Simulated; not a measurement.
# La7Pt3 (P6_3mc) as a reference phase

Wanted: La7Pt3 (P6_3mc) at rest, in the settings of the defect cells.

Program: an electronic-structure code. Level of theory: plane-wave PAW DFT, PBEsol; relaxation of a reference phase for chemical potentials; PAW set soft_1. Results are calculated unless marked as measured.

### 1. Set-up

The structure is hexagonal, space group P6_3mc (No. 186). The conventional cell has a = 10.343 Å, b = 10.343 Å, c = 6.622 Å, α = 90.00°, β = 90.00°, γ = 120.00°. Nearest to La lie 3 Pt at 3.01 Å. Nearest to La lie 3 Pt at 3.00 to 3.18 Å. Nearest to La lie 2 Pt at 2.94 Å. Nearest to Pt lie 6 La at 2.94 to 3.18 Å. Farther neighbours are not listed.

### 2. Reference phase

Lattice and positions are set free, within the symmetry that the program keeps.

Input file pbesol/input.yaml:

```yaml
crystal:
  lattice:
    - [10.3426666, 0.0, 0.0]
    - [-5.1713333, 8.957012, 0.0]
    - [0.0, 0.0, 6.622047]
  atoms:
    - { symbol: La, position: [0.66666667, 0.33333333, 0.46484443] }
    - { symbol: La, position: [0.33333333, 0.66666667, 0.96484443] }
    - { symbol: La, position: [0.25308869, 0.12654434, 0.24473024] }
    - { symbol: La, position: [0.87345566, 0.74691131, 0.24473024] }
    - { symbol: La, position: [0.87345566, 0.12654434, 0.24473024] }
    - { symbol: La, position: [0.74691131, 0.87345566, 0.74473024] }
    - { symbol: La, position: [0.12654434, 0.25308869, 0.74473024] }
    - { symbol: La, position: [0.12654434, 0.87345566, 0.74473024] }
    - { symbol: La, position: [0.07274952, 0.53637476, 0.43594851] }
    - { symbol: La, position: [0.46362524, 0.92725048, 0.43594851] }
    - { symbol: La, position: [0.46362524, 0.53637476, 0.43594851] }
    - { symbol: La, position: [0.92725048, 0.46362524, 0.93594851] }
    - { symbol: La, position: [0.53637476, 0.07274952, 0.93594851] }
    - { symbol: La, position: [0.53637476, 0.46362524, 0.93594851] }
    - { symbol: Pt, position: [0.62316834, 0.81158417, 0.19541323] }
    - { symbol: Pt, position: [0.18841583, 0.37683166, 0.19541323] }
    - { symbol: Pt, position: [0.18841583, 0.81158417, 0.19541323] }
    - { symbol: Pt, position: [0.37683166, 0.18841583, 0.69541323] }
    - { symbol: Pt, position: [0.81158417, 0.62316834, 0.69541323] }
    - { symbol: Pt, position: [0.81158417, 0.18841583, 0.69541323] }
basis:
  ecutwfc: 420
  xc_grid: 2
hamiltonian:
  xc: pbesol
  pseudopotentials: { kind: paw, paw: { folder: soft_1 }, xc_functional: pbe }
kpoints:
  mp_grid: { grid: [5, 5, 6] }
scf:
  occupations: { method: fermi_dirac, width: 0.05 }
  max_iter: 150
output:
  forces: true
  stress: true
relax:
  f_tol: 0.01
  max_steps: 60
  cell: {}
checkpoint:
  write: "../pbesol.run"
  compress: false
  write_wavefunctions: false
  write_every: 100000
```

Run with:

```console
$ dft run input.yaml --threads 4 --pin off --max-ram 6594MiB --backend cpu --events-out ev --progress --plain --runs-dir out
```

Numbers of over 12 decimals in the logs are rounded to 6 here.

Log:

```text
[... repeated set-up lines and file paths are left out, and long positions are rounded to six places ...]
Engine: dft, aarch64-unknown-linux-gnu
Pseudopotentials: kind: paw
Pseudopotential: La, paw, valence charge 11, recommended cutoff 420 eV (normal), soft_1/La.paw
Pseudopotential: Pt, paw, valence charge 18, recommended cutoff 420 eV (normal), soft_1/Pt.paw
Functional definition: PBEsol
  exchange = pbesol_x
  correlation = pbesol_c
Crystal: 20 atoms, lattice volume = 613.462 Å³
Basis set: ecut = 420 eV, 11939 PW (Γ), exchange–correlation on 144×144×90 points (8 copies of the dense FFT grid, shifted against one another)
Bands: 158, of which v1, the nominal top of the filled ones, is band 131 counted from 1 (130 counted from 0)
Symmetry: 12 space group operations
Space group: P63mc (ITA 186), of the structure as read, at distance tolerance 8.5e-5 Å
k-points: 20 of 150 (time reversal used)
Non-local potential: La, projectors of the file, l = 0: 3, l = 1: 2, l = 2: 2, l = 3: 3
Non-local potential: Pt, projectors of the file, l = 0: 3, l = 1: 2, l = 2: 2, l = 3: 1
PAW form: soft (Blöchl's): semilocal exchange-correlation on the pseudo side does not see the compensation charge
PAW frozen core: La, regenerated for the run's functional, and the local potential with it (the file was generated under x = pbe(κ = 0.804, μ = 0.219515), c = pbe(β = 0.066725))
PAW frozen core: Pt, regenerated for the run's functional, and the local potential with it (the file was generated under x = pbe(κ = 0.804, μ = 0.219515), c = pbe(β = 0.066725))
PAW one-centre angular grid: La, 590 points (default); XC on 64 Gauss nodes
PAW one-centre angular grid: Pt, 590 points (default); XC on 64 Gauss nodes
Initial density: superposition of atomic densities (chi_scale 0.1, normalization cell, long waves kept (reshape's long-wave potential 0.04 eV rms))
Initial wavefunctions: pseudopotential atomic-orbital guess
Functional: x = pbesol(κ = 0.804, μ = 0.123457), c = pbesol(β = 0.046)
SCF iter   1: F=—  HF=-160684.403537 eV  |F-HF|=—  |Δ(HF+E_count)|=         —  Δρ=2.83e-1  dr2=1.28e3  ethr=3.10e-3  ⟨swp⟩=7.8  Hψ=16296  notcnv=0
preconditioner: auto → Kerker (q_TF=auto, 2.368 Å⁻¹)  [metal: Δε(μ)=0.002 eV  Ē_g=9.001 eV  σ=0.050 eV  W_gap=0.01  n_scr=148 (ndim 8)  ℏωp=20.4 eV  f_vac=0.000  D(μ)=57.78/eV (n_scr^D=716)]
SCF iter   2: F=—  HF=-160589.057434 eV  |F-HF|=—  |Δ(HF+E_count)|=    9.53e1  Δρ=3.41e-2  dr2=2.15e1  ethr=3.10e-3  ⟨swp⟩=13.2  Hψ=19640  notcnv=0  defer=52
SCF iter   3: F=—  HF=-160587.479216 eV  |F-HF|=—  |Δ(HF+E_count)|=    1.58e0  Δρ=1.58e-2  dr2=3.20e0  ethr=3.10e-3  ⟨swp⟩=10.3  Hψ=7732  notcnv=0  defer=31
SCF iter   4: F=—  HF=-160587.279018 eV  |F-HF|=—  |Δ(HF+E_count)|=   2.00e-1  Δρ=2.64e-3  dr2=8.77e-2  ethr=1.22e-3  ⟨swp⟩=12.8  Hψ=11461  notcnv=0  defer=37
SCF iter   5: F=—  HF=-160587.273777 eV  |F-HF|=—  |Δ(HF+E_count)|=   5.24e-3  Δρ=8.28e-4  dr2=7.53e-3  ethr=3.35e-5  ⟨swp⟩=6.0  Hψ=7253  notcnv=0  defer=36
SCF iter   6: F=—  HF=-160587.272644 eV  |F-HF|=—  |Δ(HF+E_count)|=   1.13e-3  Δρ=2.28e-4  dr2=6.78e-4  ethr=2.87e-6  ⟨swp⟩=4.2  Hψ=6479  notcnv=0  defer=10
SCF iter   7: F=—  HF=-160587.272524 eV  |F-HF|=—  |Δ(HF+E_count)|=   1.20e-4  Δρ=6.75e-5  dr2=3.01e-5  ethr=2.59e-7  ⟨swp⟩=2.7  Hψ=5164  notcnv=0  defer=6
SCF iter   8: F=—  HF=-160587.272230 eV  |F-HF|=—  |Δ(HF+E_count)|=   2.93e-4  Δρ=1.63e-5  dr2=2.42e-6  ethr=1.15e-8  ⟨swp⟩=3.0  Hψ=6006  notcnv=0  defer=4
SCF iter   9: F=—  HF=-160587.272230 eV  |F-HF|=—  |Δ(HF+E_count)|=   4.05e-7  Δρ=3.63e-6  dr2=1.54e-7  ethr=9.25e-10  ⟨swp⟩=2.8  Hψ=5918  notcnv=0  defer=2
SCF iter  10: F=-160587.272230 eV  HF=-160587.272230 eV  |F-HF|=7.04e-9  |Δ(HF+E_count)|=   5.41e-9  Δρ=1.25e-6  dr2=1.51e-8  ethr=3.82e-11  ⟨swp⟩=5.1  Hψ=11821  notcnv=0
SCF 1 converged in 10 iterations: F = -160587.272230 eV  dr2 = 1.51e-8
  greatest PAW one-centre occupation: 1.000 electrons in one spin orbital (limit 2), on the Pt atom at site 19 (counted from 0), in its partial waves of l = 0
relax step   1: F+E_penalty+E_count = -160587.27222979 eV  Δ(F+E_penalty+E_count) = +0.000e0 eV  max|allowed force component| = 7.438e-2 eV/Å  Δτ_max = 0.0000 Å  P = -2.646 GPa  Ω = 613.462 Å³  (10 SCF iters, dr2 threshold 1.00e-7 eV, accepted)
[... the SCF cycles and remarks between the steps are left out from here to the last step ...]
relax step   2: F+E_penalty+E_count = -160587.26619802 eV  Δ(F+E_penalty+E_count) = +6.032e-3 eV  max|allowed force component| = 3.123e-1 eV/Å  Δτ_max = 0.1304 Å  P = +2.624 GPa  Ω = 555.466 Å³  energy of the carried Pulay correction = +5.263e-3 eV  (8 SCF iters, dr2 threshold 2.00e-6 eV, rejected (line search))
relax step   3: F+E_penalty+E_count = -160587.53737817 eV  Δ(F+E_penalty+E_count) = -2.651e-1 eV  max|allowed force component| = 4.413e-2 eV/Å  Δτ_max = 0.0355 Å  P = -0.297 GPa  Ω = 585.573 Å³  energy of the carried Pulay correction = +2.467e-3 eV  (11 SCF iters, accepted)
relax step   4: F+E_penalty+E_count = -160587.54456308 eV  Δ(F+E_penalty+E_count) = -7.185e-3 eV  max|allowed force component| = 2.788e-2 eV/Å  Δτ_max = 0.0089 Å  P = +0.056 GPa  Ω = 581.216 Å³  energy of the carried Pulay correction = +2.863e-3 eV  (6 SCF iters, dr2 threshold 4.75e-7 eV, accepted)
relax step   5: F+E_penalty+E_count = -160587.54567896 eV  Δ(F+E_penalty+E_count) = -1.116e-3 eV  max|allowed force component| = 4.890e-3 eV/Å  Δτ_max = 0.0092 Å  P = +0.001 GPa  Ω = 581.254 Å³  energy of the carried Pulay correction = +2.859e-3 eV  (7 SCF iters, dr2 threshold 4.86e-8 eV, accepted)
Initial wavefunctions: pseudopotential atomic-orbital guess (no wavefunctions were taken with the density)
iter 1 solved again at ethr=1.92e-7 eV; its pass at ethr=3.10e-3 eV (dr2=5.04e-4 eV) is discarded
SCF iter   1: F=—  HF=-160587.543096 eV  |F-HF|=—  |Δ(HF+E_count)|=         —  Δρ=6.11e-5  dr2=3.75e-6  ethr=1.92e-7  ⟨swp⟩=4.0  Hψ=24837  notcnv=0
SCF iter   2: F=—  HF=-160587.542720 eV  |F-HF|=—  |Δ(HF+E_count)|=   3.76e-4  Δρ=3.17e-5  dr2=9.74e-7  ethr=1.43e-9  ⟨swp⟩=2.2  Hψ=5792  notcnv=0
SCF iter   3: F=—  HF=-160587.542721 eV  |F-HF|=—  |Δ(HF+E_count)|=   5.88e-7  Δρ=4.41e-6  dr2=1.32e-7  ethr=3.72e-10  ⟨swp⟩=2.0  Hψ=5480  notcnv=0
SCF iter   4: F=—  HF=-160587.542721 eV  |F-HF|=—  |Δ(HF+E_count)|=   1.34e-8  Δρ=8.28e-7  dr2=1.99e-9  ethr=5.02e-11  ⟨swp⟩=2.0  Hψ=3986  notcnv=0
SCF iter   5: F=-160587.542721 eV  HF=-160587.542721 eV  |F-HF|=2.91e-11  |Δ(HF+E_count)|=  4.66e-10  Δρ=1.58e-7  dr2=1.08e-10  ethr=1.00e-12  ⟨swp⟩=6.0  Hψ=15267  notcnv=0
SCF 6 converged in 5 iterations: F = -160587.542721 eV  dr2 = 1.08e-10
relax step   6: F+E_penalty+E_count = -160587.54272055 eV  Δ(F+E_penalty+E_count) = +2.958e-3 eV  max|allowed force component| = 4.898e-3 eV/Å  Δτ_max = 0.0000 Å  P = +0.003 GPa  Ω = 581.254 Å³  stress off target by 7.22e-3 GPa  SCF on the basis re-selected at this cell (its energy is not comparable with the rows above)  (5 SCF iters)
basis re-selected at this cell: Δ(F+E_penalty+E_count) = +2.958e-3 eV, ΔP = +0.001 GPa vs the last step (what re-selecting the basis moved, of the pressure what is left beyond the Pulay correction that the steps carried, after the strain that the cell walked [...]
SCF converged after 5 iterations
Free energy (F): -160587.542721 eV
Harris-Foulkes:  -160587.542721 eV  (|F-HF|=2.91e-11)
Internal energy: -160587.367829 eV  (E = F + TS)
E sigma→0 (E₀):  -160587.455275 eV
Entropy (-TS):   -0.174891 eV (-8.745 meV/atom)
Fermi energy:    13.417118 eV
--- Per-component energies (eV) ---
  E_band       = -2136.880050
  E_kinetic    = 6215.641029
  E_local      = -20132.755845  (includes V_loc(G=0)·N_el)
  E_nonlocal   = 2486.214133
  E_hartree    = 7968.855914
  E_xc         = -3381.815361
  E_vxc        = -3664.009210  (∫ρ·V_xc dr)
  E_paw        = -130685.521089  (= ΣΔE_a)
  E_vpaw       = -2979.688956  (= ΣTr[D̂ρ^β])
  E_aug_tail   = 0.006578  (compensation charges beyond the density's cutoff)
  E_ewald      = -23062.081881
  E_core_change = 4.088694  (= ΣΔE_core)
  E_smearing   = -0.174891  (= −TS)
  E_closure    = -0.000000  (closes the sum)
  Σ components = -160587.542721   (vs F -160587.542721, Δ=0.00e0)
--- Forces (eV/Å), atoms counted from 1 ---
  atom   1  La    -0.00000000    -0.00000000     0.00339279
  atom   2  La     0.00000000     0.00000000     0.00339279
  atom   3  La    -0.00424176    -0.00244898    -0.00067231
  atom   4  La    -0.00000000     0.00489796    -0.00067231
  atom   5  La     0.00424176    -0.00244898    -0.00067231
  atom   6  La     0.00424176     0.00244898    -0.00067231
  atom   7  La     0.00000000    -0.00489796    -0.00067231
  atom   8  La    -0.00424176     0.00244898    -0.00067231
  atom   9  La    -0.00156071    -0.00090107     0.00091900
  atom  10  La     0.00000000     0.00180215     0.00091900
  atom  11  La     0.00156071    -0.00090107     0.00091900
  atom  12  La     0.00156071     0.00090107     0.00091900
  atom  13  La     0.00000000    -0.00180215     0.00091900
  atom  14  La    -0.00156071     0.00090107     0.00091900
  atom  15  Pt     0.00200483     0.00115749    -0.00137832
  atom  16  Pt     0.00000000    -0.00231498    -0.00137832
  atom  17  Pt    -0.00200483     0.00115749    -0.00137832
  atom  18  Pt    -0.00200483    -0.00115749    -0.00137832
  atom  19  Pt     0.00000000     0.00231498    -0.00137832
  atom  20  Pt     0.00200483    -0.00115749    -0.00137832
  max |Σ_I F_I| component: 4.23e-6 eV/Å
--- Stress (GPa, compression-positive) ---
        0.000609      -0.000000      -0.000000
       -0.000000       0.000609       0.000000
       -0.000000       0.000000       0.007221
  P = ⅓ Tr σ = 0.0028 GPa (0.028 kbar)
--- Relaxed structure (5 steps of the walk, 4 accepted, 1 SCFs on fresh bases) ---
  F+E_penalty+E_count = -160587.54272055 eV   max|allowed force component| = 4.898e-3 eV/Å   (the final SCF, on the basis selected at the relaxed cell)
  cell:  # Å, volume = 581.2543 Å³
    - [10.206659, 5.033292268779906e-18, 0]
    - [-5.103329, 8.839226, 0]
    - [0, 0, 6.442706]
  atoms:
    - { symbol: La, position: [0.666667, 0.333333, 0.459092] }
    - { symbol: La, position: [0.333333, 0.666667, 0.959092] }
    - { symbol: La, position: [0.253102, 0.126551, 0.239841] }
    - { symbol: La, position: [0.873449, 0.746898, 0.239841] }
    - { symbol: La, position: [0.873449, 0.126551, 0.239841] }
    - { symbol: La, position: [0.746898, 0.873449, 0.739841] }
    - { symbol: La, position: [0.126551, 0.253102, 0.739841] }
    - { symbol: La, position: [0.126551, 0.873449, 0.739841] }
    - { symbol: La, position: [0.073282, 0.536641, 0.442577] }
    - { symbol: La, position: [0.463359, 0.926718, 0.442577] }
    - { symbol: La, position: [0.463359, 0.536641, 0.442577] }
    - { symbol: La, position: [0.926718, 0.463359, 0.942577] }
    - { symbol: La, position: [0.536641, 0.073282, 0.942577] }
    - { symbol: La, position: [0.536641, 0.463359, 0.942577] }
    - { symbol: Pt, position: [0.623699, 0.811849, 0.195592] }
    - { symbol: Pt, position: [0.188151, 0.376301, 0.195592] }
    - { symbol: Pt, position: [0.188151, 0.811849, 0.195592] }
    - { symbol: Pt, position: [0.376301, 0.188151, 0.695592] }
    - { symbol: Pt, position: [0.811849, 0.623699, 0.695592] }
    - { symbol: Pt, position: [0.811849, 0.188151, 0.695592] }
```

Elapsed: 6.7 min, on 4 threads of Arm Neoverse V2, shared host; peak memory 3 GiB; 26 min of CPU time.

The steps of the relaxation:

```tsv
step	energy less that of the first step (eV)	largest force component (eV/Å)	pressure (GPa)	volume (Å³)
1	0.0000	0.0744	-2.65	613.46
2	0.0060	0.3123	2.62	555.47
3	-0.2651	0.0441	-0.30	585.57
4	-0.2723	0.0279	0.06	581.22
5	-0.2734	0.0049	0.00	581.25
6*	-0.2705	0.0049	0.00	581.25
```

Relaxation steps marked * repeat the geometry before them on a plane-wave basis chosen anew for their cell, so energy and pressure can jump there. Relaxation step 2 was tried and not accepted.

The run keeps the 12 symmetry operations that it works with, so distortions that break them were not tested.

```tsv
conventional cell, symmetrised	before	after	change
a (Å)	10.343	10.207	-1.3 %
b (Å)	10.343	10.207	-1.3 %
c (Å)	6.622	6.443	-2.7 %
volume (Å³/atom)	30.67	29.06	-5.3 %
```

The atoms that moved most (Å, as changes of fractional coordinates times the final cell):

```tsv
atom	dx	dy	dz	length
La12	-0.004	-0.002	0.043	0.043
La13	0.000	0.005	0.043	0.043
La14	0.004	-0.002	0.043	0.043
La9	0.004	0.002	0.043	0.043
La10	0.000	-0.005	0.043	0.043
La11	-0.004	0.002	0.043	0.043
La1	0.000	0.000	-0.037	0.037
La2	0.000	0.000	-0.037	0.037
```

The relaxed structure:

```xyz
20
Lattice="10.2067 0.0000 0.0000 -5.1033 8.8392 0.0000 0.0000 0.0000 6.4427" Properties=species:S:1:pos:R:3 pbc="T T T"
La    5.1033    2.9464    2.9578
La    0.0000    5.8928    6.1791
La    1.9375    1.1186    1.5452
La    5.1033    6.6020    1.5452
La    8.2692    1.1186    1.5452
La    3.1658    7.7206    4.7666
La    0.0000    2.2372    4.7666
La   -3.1658    7.7206    4.7666
La   -1.9907    4.7435    2.8514
La    0.0000    8.1915    2.8514
La    1.9907    4.7435    2.8514
La    7.0940    4.0957    6.0727
La    5.1033    0.6478    6.0727
La    3.1126    4.0957    6.0727
Pt    2.2227    7.1761    1.2601
Pt    0.0000    3.3262    1.2601
Pt   -2.2227    7.1761    1.2601
Pt    2.8806    1.6631    4.4815
Pt    5.1033    5.5130    4.4815
Pt    7.3261    1.6631    4.4815
```

This step gave:

```yaml
energy_per_atom_on_the_program_s_zero: -8029.3728 eV
```

The relaxation ends with a largest force component of 0.0049 eV/Å and a pressure of 0.00 GPa.

### 3. What came out

* formation energy from La (dhcp) and Pt (fcc): -0.726 eV/atom
* volume per atom, start and end: 30.67 and 29.06 Å³
* cell vectors at the end, lengths: 10.207, 10.207, 6.443 Å

The cell shrank by 5.3 % in volume. First to last step the energy falls by 0.270 eV, across changes of basis; the largest move, 0.043 Å, is that of La12 and 5 other atoms alike. The energy per atom is on the program's own zero and has a meaning only in differences between runs alike.

[Logs are printed without paths, hosts, clocks, repeated set-up lines and the standing remarks that a program may print on its own settings, such as how far it seeks lower states.]

[Elemental Th, Pa, Ac and Ra were run at their measured lattice, without relaxation.]

[Hosts, paths, dates, database ids (printed as entryN), source tags and the programs' standing remarks are cut or masked in the printed files.]
